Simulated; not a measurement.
# Optical spectrum of CaH2S2 (model structure), level by level, part 2 of 2

How far do the settings move the optical read-outs of CaH2S2 (model structure)? The cell was made here by substitution or stacking, whether or not such a phase is known.

DFT, PBE, plane-wave PAW, default files, scalar-relativistic, independent-particle optical response without local fields.

So far. Step 4 (Spin-orbit coupling): The static polarisability stays at 1.29 Å, the least direct gap goes from 3.85 to 3.82 eV, the onset stays at 3.85 eV and the strongest peak stays at 6.99 eV, at 7.2 times the base run's time. Step 5 (Biaxial strain, x +2.0 %, y +2.0 %): The static polarisability goes from 1.29 to 1.26 Å, the least direct gap goes from 3.85 to 3.86 eV, the onset goes from 3.85 to 3.86 eV and the strongest peak goes from 6.99 to 6.80 eV, in 77 % of the base run's time.

## (7) Functional r2SCAN

r2SCAN is a meta-GGA; through the kinetic-energy density it tends to open gaps somewhat over a GGA.

This step: DFT, r2SCAN, plane-wave PAW, default files, scalar-relativistic, independent-particle optical response without local fields.

Input file input.yaml:

```yaml
crystal:
  lattice:
    - [4.4121855135, 0.0, 0.0]
    - [-2.2060927567, 3.8210647409, 0.0]
    - [0.0, 0.0, 20.32]
  atoms:
    - { symbol: Ca, position: [0.6666666667, 0.3333333333, 0.5] }
    - { symbol: S, position: [0.0, 0.0, 0.5645356852] }
    - { symbol: S, position: [0.3333333333, 0.6666666667, 0.4354643148] }
    - { symbol: H, position: [0.0, 0.0, 0.6309532727] }
    - { symbol: H, position: [0.3333333333, 0.6666666667, 0.3690467273] }
kpoints:
  mp_grid: { grid: [7, 7, 1] }
scf:
  occupations: { method: fixed }
hamiltonian:
  xc: r2scan
  pseudopotentials: { kind: paw }
output:
  optics:
    e_range: [0, 12]
    de: 0.05
    sigma: 0.15
    nscf_kmesh: { grid: [12, 12, 1] }
    bands: { spectra_wanted_up_to: 12 }
```

The run is started by

```bash
$ dft run input.yaml --threads 4 --pin off --max-ram 8192MiB --backend cpu --events-out ev --progress --plain --runs-dir out
```

Numbers of over 12 decimals in the logs are rounded to 6 here.

The log of the run:

```text
[...]
Crystal: 5 atoms, lattice volume = 342.580 Å³
Basis set: ecut = 500 eV, 8583 PW (Γ), exchange–correlation on 144×144×600 points (64 copies of the dense FFT grid, shifted against one another)
Bands: 17, of which v1, the nominal top of the filled ones, is band 12 counted from 1 (11 counted from 0)
[...]
k-points: 8 of 49
[...]
SCF 1 converged in 9 iterations: F = -3670.282645 eV  dr2 = 6.29e-12
[...]
SCF converged after 9 iterations
Free energy (F): -3670.282645 eV
[...]
Fermi energy:    -3.330965 eV
[...]
(head of the table of spectra)
# eps_inf(xx yy zz) = 1.706758 1.706758 1.684908
# eps_inf_bands = all
# eps_inf_summed_bands(xx yy zz) = 1.695091 1.695091 1.678357
# eps_inf_completed(xx yy zz) = 1.706758 1.706758 1.684908
# k_sum = mesh_cells
# eps2_relative_error = 0.0005
# eps_inf_relative_error = 0.0045
# f_sum_n_eff(xx yy zz) = 18.416812 18.416812 19.422377 of n_electrons = 24.000000
# f_sum_n_eff_momentum_only(xx yy zz) = 18.775230 18.775230 20.108528
# n_bands = 55
# n_bands_set_by = photon_energy
# valid_up_to_ev = 16.110303
# evaluated_top_ev = 59.350000
# all_electron_strengths = true
# band_completion = completed
# lanczos_steps = 8
# wanted_up_to_ev = 12.000000
# change_inside_cells = 0.0002 (estimated)
```

The job ended after 43 s (4 threads of Intel Xeon Platinum 8488C (Sapphire Rapids), shared host; peak memory 1.6 GiB).

This step gave:

* static polarisability along x: 1.143 Å
* onset (0.5 % absorbance, or the direct gap if higher): 4.617 eV
* strongest absorbance peak: 7.628 eV
* peak absorbance: 12.02 %
* least direct gap on the mesh: 4.572 eV
* bands summed: 55
* spectra valid up to: 16.11 eV
* program's estimate of the k-sum error in Im epsilon: 0.05 %
* electrons in the f-sum: 18.42

The absorbance of the free sheet has structure finer than the step of the table below, so its rows give means over 0.25 eV, whole bins alone (the curve runs from 0 to 12 eV). Peaks (eV: height): base run 5.750: 8.80, 7.000: 11.7, 7.550: 9.87, 9.450: 8.79; functional r2SCAN 6.050: 7.54, 7.650: 12.0, 8.200: 9.71, 10.150: 8.91.

The runs together. Table of absorbance of the free sheet by photon energy; means over each step:

| photon energy (eV) | base run (%) | functional r2SCAN (%) |
| --- | --- | --- |
| 3.25 | 0 | 0 |
| 3.50 | 0.00346 | 0 |
| 3.75 | 0.227 | 0 |
| 4.00 | 0.777 | 0 |
| 4.25 | 1.14 | 0.00545 |
| 4.50 | 4.54 | 0.231 |
| 4.75 | 5.91 | 1.06 |
| 5.00 | 6.28 | 4.53 |
| 5.25 | 6.29 | 5.94 |
| 5.50 | 6.65 | 6.21 |
| 5.75 | 8.22 | 6.67 |
| 6.00 | 5.46 | 7.36 |
| 6.25 | 5.37 | 7.33 |
| 6.50 | 6.66 | 6.33 |
| 6.75 | 9.97 | 5.07 |
| 7.00 | 11.2 | 5.92 |
| 7.25 | 8.63 | 8.18 |
| 7.50 | 9.22 | 11.1 |
| 7.75 | 8.59 | 10.4 |
| 8.00 | 7.65 | 8.29 |
| 8.25 | 8.26 | 9.12 |
| 8.50 | 6.24 | 8.40 |
| 8.75 | 3.89 | 8.31 |
| 9.00 | 5.98 | 7.93 |
| 9.25 | 8.43 | 5.29 |
| 9.50 | 8.52 | 4.03 |
| 9.75 | 6.81 | 6.76 |
| 10.00 | 6.39 | 8.56 |
| 10.25 | 7.20 | 8.51 |
| 10.50 | 6.18 | 7.70 |
| 10.75 | 5.64 | 6.77 |
| 11.00 | 5.87 | 7.26 |
| 11.25 | 5.77 | 6.49 |
| 11.50 | 4.94 | 5.41 |
| 11.75 | 5.49 | 5.59 |

The static polarisability goes from 1.29 to 1.14 Å, the least direct gap goes from 3.85 to 4.57 eV, the onset goes from 3.85 to 4.62 eV and the strongest peak goes from 6.99 to 7.63 eV, at 2.1 times the base run's time.

## (8) Functional LDA

Another local or semilocal functional on the same cell shows how much of the result is the choice of functional.

This step: DFT, LDA, plane-wave PAW, default files, scalar-relativistic, independent-particle optical response without local fields.

input.yaml, as its differences from that of step 7:

```diff
@@ -16,3 +16,3 @@
 hamiltonian:
-  xc: r2scan
+  xc: lda
   pseudopotentials: { kind: paw }
```

The log of the run:

```text
[...]
Crystal: 5 atoms, lattice volume = 342.580 Å³
Basis set: ecut = 420 eV, 6757 PW (Γ)
Bands: 17, of which v1, the nominal top of the filled ones, is band 12 counted from 1 (11 counted from 0)
[...]
k-points: 8 of 49
[...]
SCF 1 converged in 9 iterations: F = -3547.187234 eV  dr2 = 3.83e-12
[...]
SCF converged after 9 iterations
Free energy (F): -3547.187234 eV
[...]
Fermi energy:    -3.213970 eV
[...]
(head of the table of spectra)
# eps_inf(xx yy zz) = 1.859302 1.859302 1.795922
# eps_inf_bands = all
# eps_inf_summed_bands(xx yy zz) = 1.849352 1.849352 1.790199
# eps_inf_completed(xx yy zz) = 1.859302 1.859302 1.795922
# k_sum = mesh_cells
# eps2_relative_error = 0.0004
# eps_inf_relative_error = 0.0044
# f_sum_n_eff(xx yy zz) = 17.660744 17.660744 18.514454 of n_electrons = 24.000000
# f_sum_n_eff_momentum_only(xx yy zz) = 20.164888 20.164888 21.485861
# n_bands = 57
# n_bands_set_by = photon_energy
# valid_up_to_ev = 15.767541
# evaluated_top_ev = 57.100000
# all_electron_strengths = true
# band_completion = completed
# lanczos_steps = 7
# wanted_up_to_ev = 12.000000
# change_inside_cells = 0.0002 (estimated)
```

It took 17 s on 4 threads; peak memory 1.4 GiB.

Read-outs, printed or worked out from the files:

| Quantity | Value |
| --- | --- |
| static polarisability along x | 1.390 Å |
| onset (0.5 % absorbance, or the direct gap if higher) | 3.750 eV |
| strongest absorbance peak | 6.894 eV |
| peak absorbance | 11.32 % |
| least direct gap on the mesh | 3.750 eV |
| bands summed | 57 |
| spectra valid up to | 15.77 eV |
| program's estimate of the k-sum error in Im epsilon | 0.04 % |
| electrons in the f-sum | 17.66 |

The absorbance of the free sheet has structure finer than the step of the table below, so its rows give means over 0.25 eV, whole bins alone (the curve runs from 0 to 12 eV). Peaks (eV: height): base run 5.750: 8.80, 7.000: 11.7, 7.550: 9.87, 9.450: 8.79; functional LDA 5.550: 8.63, 6.900: 11.3, 7.500: 10.2, 9.200: 9.71, 10.050: 7.67, 11.000: 6.54, 11.750: 6.58.

The runs together. Absorbance of the free sheet against photon energy; means over each step:

| photon energy (eV) | base run (%) | functional LDA (%) |
| --- | --- | --- |
| 3.25 | 0 | 5.0e-5 |
| 3.50 | 0.00346 | 0.0391 |
| 3.75 | 0.227 | 0.676 |
| 4.00 | 0.777 | 1.33 |
| 4.25 | 1.14 | 4.13 |
| 4.50 | 4.54 | 6.16 |
| 4.75 | 5.91 | 6.28 |
| 5.00 | 6.28 | 6.50 |
| 5.25 | 6.29 | 6.64 |
| 5.50 | 6.65 | 8.20 |
| 5.75 | 8.22 | 7.13 |
| 6.00 | 5.46 | 5.69 |
| 6.25 | 5.37 | 6.01 |
| 6.50 | 6.66 | 8.24 |
| 6.75 | 9.97 | 10.4 |
| 7.00 | 11.2 | 10.0 |
| 7.25 | 8.63 | 8.13 |
| 7.50 | 9.22 | 9.71 |
| 7.75 | 8.59 | 8.65 |
| 8.00 | 7.65 | 8.05 |
| 8.25 | 8.26 | 7.72 |
| 8.50 | 6.24 | 5.02 |
| 8.75 | 3.89 | 4.06 |
| 9.00 | 5.98 | 7.71 |
| 9.25 | 8.43 | 9.25 |
| 9.50 | 8.52 | 7.02 |
| 9.75 | 6.81 | 5.63 |
| 10.00 | 6.39 | 7.24 |
| 10.25 | 7.20 | 6.30 |
| 10.50 | 6.18 | 5.25 |
| 10.75 | 5.64 | 5.34 |
| 11.00 | 5.87 | 6.22 |
| 11.25 | 5.77 | 4.93 |
| 11.50 | 4.94 | 4.90 |
| 11.75 | 5.49 | 6.24 |

The static polarisability goes from 1.29 to 1.39 Å, the least direct gap goes from 3.85 to 3.75 eV, the onset goes from 3.85 to 3.75 eV and the strongest peak goes from 6.99 to 6.89 eV, at about the same cost.

## (9) The ladder

Missteps, static runs and runs along another axis are left out of this table.

Times are for 4 threads of Intel Xeon Platinum 8488C (Sapphire Rapids), shared host. The series side by side:

```
no.                                 run  static polarisability along x (Å)  onset (0.5 % absorbance, or the direct gap if higher) (eV)  least direct gap on the mesh (eV)  strongest absorbance peak (eV)     time  memory (GiB)
  1                            spectrum                              1.291                                                       3.851                              3.849                           6.993     21 s           1.4
  2                 spin-orbit coupling                              1.291                                                       3.852                              3.819                           6.993  2.5 min           2.4
  3  biaxial strain, x +2.0 %, y +2.0 %                              1.264                                                       3.864                              3.864                           6.801     16 s           1.3
  4                   functional r2SCAN                              1.143                                                       4.617                              4.572                           7.628     43 s           1.6
  5                      functional LDA                              1.390                                                       3.750                              3.750                           6.894     17 s           1.4
```

## (10) What came out

```yaml
static_polarisability_along_x: 1.29 Å
onset_0p5_absorbance_or_the_direct_gap_if_higher: 3.85 eV
strongest_absorbance_peak: 6.99 eV
peak_absorbance: 11.7 %
```

**Reading.** The static polarisability, missteps apart, moves most in “functional r2SCAN” (-11 %), “functional LDA” (+8 %) and “biaxial strain, x +2.0 %, y +2.0 %” (-2 %). It changes by under 1 % in “spin-orbit coupling”. In the base run the highest peak of the absorbance is 11.7 % of normally incident light, at 6.99 eV (E ∥ x, up to 12 eV). Across the runs of step 9 the static polarisability along x runs from 1.14 Å (functional r2SCAN) to 1.39 Å (functional LDA), while the wall time spans a factor of 9.5. Excitons and phonon-assisted transitions are missing, and so are local fields; PBE gaps are as a rule too small, which pulls the onset down and the polarisability up. In the base run ε includes the program's bounded estimate of what the bands above those summed add. In the base run the cell is 20.3 Å high, and the in-plane polarisability is (ε − 1) times that height over 4π; a run in another cell uses its own height.

[Logs are printed without paths, hosts, clocks, repeated set-up lines and the standing remarks that a program may print on its own settings, such as how far it seeks lower states.]

[Hosts, paths, dates, database ids (printed as entryN), source tags and the programs' standing remarks are cut or masked in the printed files.]
